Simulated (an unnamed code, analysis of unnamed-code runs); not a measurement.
## Reproducing a measured local vibrational mode: Li vacancy with H in LiTaO3

Aim: the local vibrational mode of the Li vacancy with H in LiTaO3, to be set beside the measurement. Set-up: PBE, 80-site cell, PBE lattice, 420 eV, k: the single point 1/4 1/4 1/4, anharmonic cut along the mode. The model is a cell of 80 host atoms with 1 Li taken out and 1 H put in. The frequencies come from force constants among the defect atom and its neighbours, with the masses of the isotopes named.

Measured beforehand: O-H stretch, 1H: 3475 cm⁻¹, by FT-IR absorption (“Optical Properties of Mg, Fe, Co-Doped Near-Stoichiometric LiTaO3 Single Crystals”, 2012, pmc:5448910). The calculation is set beside it at the end.

Program: the unnamed code. Level of theory: plane-wave PAW DFT, PBE; relaxation of all atoms of a defect supercell. Results are calculated unless marked as measured.

Most raw output is cut from this account.

### 1. The structure

The cell holds 80 atoms: 15 Li, 16 Ta, 48 O and 1 H. Its edges and angles: a = 11.049 Å, b = 11.049 Å, c = 11.049 Å, α = 56.1°, β = 56.1°, γ = 56.1°. It derives from LiTaO3 (space group R3c). Nearest the centre at fractional (0.610, 0.610, 0.610): H80 at 1.06 Å, O65 at 2.06 Å, O56 at 2.06 Å, O37 at 2.06 Å, O68 at 2.32 Å, O39 at 2.32 Å, O60 at 2.32 Å, Ta3 at 3.06 Å.

The host's primitive cell comes from a first run (plane-wave PAW DFT, PBE; relaxation of the host's cell and atoms): vectors of 5.525, 5.525 and 5.525 Å. That is 10.83 Å³ an atom, 2.5 % over the diffraction cell's volume. The supercell is built on it.

### 2. Relaxation, charge 0

Every later number rests on the structure around the defect, so the atoms are relaxed at the host's lattice first.

Input file relax/input.yaml:

```yaml
relax:
  f_tol: 0.01
  max_steps: 80
  random_displacement: { amplitude: 0.02, seed: 925 }
crystal:
  lattice:
    - [5.19154988, 2.99734268, 9.28150886]
    - [-5.19154988, 2.99734268, 9.28150886]
    - [0.0, -5.99468547, 9.28150882]
  atoms:
    - { symbol: Li, position: [0.358739673, 0.358739673, 0.358739673] }
    - { symbol: Li, position: [0.108739673, 0.108739673, 0.108739673] }
    - { symbol: Ta, position: [0.499806677, 0.499806677, 0.499806677] }
    - { symbol: Ta, position: [0.249806677, 0.249806677, 0.249806677] }
    - { symbol: O, position: [0.136613303, 0.318760619, 0.440529728] }
    - { symbol: O, position: [0.318760619, 0.440529728, 0.136613303] }
    - { symbol: O, position: [0.440529728, 0.136613303, 0.318760619] }
    - { symbol: O, position: [0.190529728, 0.068760619, 0.386613303] }
[... 68 atom lines left out ...]
    - { symbol: O, position: [0.690529728, 0.568760619, 0.886613303] }
    - { symbol: O, position: [0.886613303, 0.690529728, 0.568760619] }
    - { symbol: O, position: [0.568760619, 0.886613303, 0.690529728] }
    - { symbol: H, position: [0.522444, 0.6236, 0.717003] }
basis:
  ecutwfc: 420
  xc_grid: 2
hamiltonian:
  xc: pbe
kpoints:
  mp_grid: { grid: [1, 1, 1], shift: [0.25, 0.25, 0.25] }
scf:
  occupations: { method: fermi_dirac, width: 0.01 }
  max_iter: 120
output:
  forces: true
checkpoint:
  write: "../relax.run"
  compress: false
  write_wavefunctions: true
  write_every: 100000
```

Run with:

```sh
$ dft run input.yaml --threads 4 --pin off --max-ram 7536MiB --backend cpu --events-out ev --progress --plain --runs-dir out
```

Elapsed: 3 min, on 4 threads of Arm Neoverse V1, shared host; peak memory 2 GiB; 12 min of CPU time.

The steps of the relaxation:

| step | energy less that of the first step (eV) | largest force component (eV/Å) |
| --- | --- | --- |
| 1 | 0.0000 | 2.7634 |
| 2 | -0.8863 | 1.3034 |
| 3 | -0.9898 | 0.7215 |
| 4 | -1.0469 | 0.2475 |
| 5 | -1.0694 | 0.2913 |
| 6 | -1.0758 | 0.1562 |
| 7 | -1.0542 | 0.2449 |
| 8 | -1.0795 | 0.0374 |
| 9 | -1.0797 | 0.0183 |
| 10 | -1.0799 | 0.0102 |
| 11 | -1.0800 | 0.0036 |

Relaxation step 7 was tried and not accepted.

The atoms that moved most (Å, from the sites as typed, ahead of the random displacement):

| atom | dx | dy | dz | length |
| --- | --- | --- | --- | --- |
| H80 | 0.093 | 0.068 | 0.253 | 0.278 |
| Ta13 | 0.079 | -0.129 | 0.085 | 0.174 |
| Li62 | -0.013 | 0.002 | 0.118 | 0.118 |
| Li1 | -0.016 | -0.099 | 0.008 | 0.100 |
| O37 | 0.048 | 0.070 | 0.017 | 0.087 |
| O65 | -0.027 | 0.080 | 0.019 | 0.087 |
| O56 | 0.072 | -0.038 | 0.023 | 0.085 |
| Ta34 | -0.045 | 0.026 | -0.055 | 0.076 |

Neighbours of the ideal centre at the end:

| atom | distance (Å) |
| --- | --- |
| H80 | 1.071 |
| O37 | 1.986 |
| O56 | 2.136 |
| O65 | 2.146 |
| O60 | 2.382 |
| O68 | 2.391 |
| O39 | 2.400 |
| Ta64 | 3.039 |
| Ta3 | 3.046 |
| Ta54 | 3.050 |

Neighbours of the added atoms: H80: O37 0.98, O56 2.57, Ta13 2.63 Å.

This step gave:

- free energy: -189334.9177 eV

The relaxation ends 13 meV an atom lower than the displaced start, with a largest force component of 0.0036 eV/Å.

### 3. Local vibrational modes

A local mode lives on the defect and the atoms next to it, so only the sites listed in the input are displaced, which costs far fewer SCF runs than the whole cell would.

This step: plane-wave PAW DFT, PBE; finite-displacement force constants among the atoms nearest to a defect, the others at rest.

Input file modes/input.yaml:

```yaml
crystal:
  lattice:
    - [5.19154988, 2.99734268, 9.28150886]
    - [-5.19154988, 2.99734268, 9.28150886]
    - [0.0, -5.99468547, 9.28150882]
  atoms:
    - { symbol: Li, position: [0.351827788, 0.35525996, 0.370058383] }
    - { symbol: Li, position: [0.113340438, 0.106627771, 0.104226862] }
    - { symbol: Ta, position: [0.499672572, 0.500184332, 0.500714198] }
[... 30 atom lines left out ...]
    - { symbol: Ta, position: [0.24477885, 0.753720673, 0.744980359] }
[... 2 atom lines left out ...]
    - { symbol: O, position: [0.449561994, 0.63660239, 0.811585774] }
[... 1 atom line left out ...]
    - { symbol: O, position: [0.379397614, 0.6931157, 0.567502254] }
[... 14 atom lines left out ...]
    - { symbol: Ta, position: [0.746245604, 0.253848999, 0.747383509] }
[... 1 atom line left out ...]
    - { symbol: O, position: [0.824282767, 0.432457202, 0.641662888] }
[... 3 atom lines left out ...]
    - { symbol: O, position: [0.565240129, 0.382524796, 0.692694039] }
[... 3 atom lines left out ...]
    - { symbol: Ta, position: [0.746662993, 0.746160867, 0.255157817] }
    - { symbol: O, position: [0.639036257, 0.826617694, 0.432298018] }
[... 1 atom line left out ...]
    - { symbol: O, position: [0.939304874, 0.636132562, 0.319645299] }
    - { symbol: O, position: [0.691417352, 0.565767841, 0.381854972] }
[... 11 atom lines left out ...]
    - { symbol: H, position: [0.544079863, 0.627627238, 0.71858609] }
basis:
  ecutwfc: 420
  xc_grid: 2
hamiltonian:
  xc: pbe
kpoints:
  mp_grid: { grid: [1, 1, 1], shift: [0.25, 0.25, 0.25] }
scf:
  occupations: { method: fermi_dirac, width: 0.01 }
  max_iter: 120
output: {}
checkpoint:
  read: "../relax.run"
phonons:
  supercell: [1, 1, 1]
  displaced_sites: [12, 36, 55, 64, 79]
```

Elapsed: 9.9 min, on 4 threads; peak memory 1.9 GiB.

Read from the output:

| Quantity | Value |
| --- | --- |
| free energy | -189334.9177 eV |

The modes with the largest weight on the probed atoms (the light atom of a pair), for the masses of each isotope. Modes of the displaced atoms (local only where they lie over the host's phonons):

| isotopes | mode (cm⁻¹) | share of the defect atoms |
| --- | --- | --- |
| H | 3590 | 0.942 |
| H | 951.3 | 0.923 |
| H | 504.2 | 0.851 |
| D | 2612 | 0.889 |
| D | 710.8 | 0.574 |
| D | 390 | 0.565 |

### 4. Point 1 along the mode

A light atom samples the curved part of its well, so the energy is mapped along the mode and the one-dimensional Schrödinger equation solved on it.

This step: plane-wave PAW DFT, PBE; single point of a defect supercell.

Input file cut0/input.yaml:

```yaml
crystal:
  lattice:
    - [5.19154988, 2.99734268, 9.28150886]
    - [-5.19154988, 2.99734268, 9.28150886]
    - [0.0, -5.99468547, 9.28150882]
  atoms:
    - { symbol: Li, position: [0.351827788, 0.35525996, 0.370058383] }
    - { symbol: Li, position: [0.113340438, 0.106627771, 0.104226862] }
    - { symbol: Ta, position: [0.499672572, 0.500184332, 0.500714198] }
[... 30 atom lines left out ...]
    - { symbol: Ta, position: [0.24477885, 0.753720673, 0.744980359] }
[... 2 atom lines left out ...]
    - { symbol: O, position: [0.451248807, 0.636448848, 0.809922685] }
[... 1 atom line left out ...]
    - { symbol: O, position: [0.379397614, 0.6931157, 0.567502254] }
[... 14 atom lines left out ...]
    - { symbol: Ta, position: [0.746245604, 0.253848999, 0.747383509] }
[... 1 atom line left out ...]
    - { symbol: O, position: [0.824261786, 0.432473119, 0.641666289] }
[... 3 atom lines left out ...]
    - { symbol: O, position: [0.565240129, 0.382524796, 0.692694039] }
[... 3 atom lines left out ...]
    - { symbol: Ta, position: [0.746662993, 0.746160867, 0.255157817] }
    - { symbol: O, position: [0.639041312, 0.826598922, 0.432308829] }
[... 1 atom line left out ...]
    - { symbol: O, position: [0.939304874, 0.636132562, 0.319645299] }
    - { symbol: O, position: [0.691417352, 0.565767841, 0.381854972] }
[... 11 atom lines left out ...]
    - { symbol: H, position: [0.516949581, 0.630058649, 0.745388821] }
basis:
  ecutwfc: 420
  xc_grid: 2
hamiltonian:
  xc: pbe
kpoints:
  mp_grid: { grid: [1, 1, 1], shift: [0.25, 0.25, 0.25] }
scf:
  occupations: { method: fermi_dirac, width: 0.01 }
  max_iter: 120
output:
  forces: true
checkpoint:
  read: "../relax.run"
```

Wall time 24 s (4 threads); peak memory 1.8 GiB; 91 s of CPU time.

Read from the output:

| Item | Value |
| --- | --- |
| free energy | -189330.4281 eV |

The series, run alike:

| run | outcome | energy less the first (eV) | moment (μB) | time |
| --- | --- | --- | --- | --- |
| point 1 along the mode | converged | 0.0000 | 0.00 | 24 s |
| point 2 along the mode | converged | -2.5995 | 0.00 | 22 s |
| point 3 along the mode | converged | -3.7657 | 0.00 | 21 s |
| point 4 along the mode | converged | -4.3402 | 0.00 | 22 s |
| point 5 along the mode | converged | -4.3837 | 0.00 | 22 s |
| point 6 along the mode | converged | -4.1300 | 0.00 | 21 s |
| point 7 along the mode | converged | -3.8221 | 0.00 | 19 s |
| point 8 along the mode | converged | -3.4347 | 0.00 | 20 s |
| point 9 along the mode | converged | -3.0425 | 0.00 | 22 s |

### 5. Anharmonic fundamental

Analysis of the runs above: one-dimensional Schroedinger equation on a polynomial through PBE energies along the local mode.

It gives:

- stretch: 3420 cm⁻¹
- stretch harmonic: 3590 cm⁻¹

The energy by normal coordinate:

| normal coordinate (amu½ Å) | energy (eV) |
| --- | --- |
| -0.291 | 4.49 |
| -0.213 | 1.89 |
| -0.145 | 0.724 |
| -0.073 | 0.149 |
| 0.000 | 0 |
| 0.073 | 0.106 |
| 0.145 | 0.360 |
| 0.213 | 0.668 |
| 0.291 | 1.05 |
| 0.368 | 1.45 |

### 6. What came out

| Quantity | Value |
| --- | --- |
| distance from the defect atom to its nearest neighbour | 0.978 Å |
| O-H stretch, 1H | 3420 cm⁻¹ |
| time of the whole chain | 17 min on 4 threads |

In words: O-H stretch, 1H: computed 3420 cm⁻¹, measured 3475 cm⁻¹; 55 cm⁻¹ (2 %) below the measurement. The anharmonic cut moves the O-H stretch, 1H from 3590 to 3420 cm⁻¹; a straight cut leaves out the coupling to the other modes. Only the named neighbours move, so modes near the host's band are approximate.

[Logs are printed without paths, hosts, clocks, repeated set-up lines and the standing remarks that a program may print on its own settings, such as how far it seeks lower states.]

[Hosts, paths, dates, database ids (printed as entryN), source tags and the programs' standing remarks are cut or masked in the printed files.]

[For some hosts the program warned that the k-mesh of the response run may be too coarse for force constants and the static dielectric constant; such warnings are not shown here.]
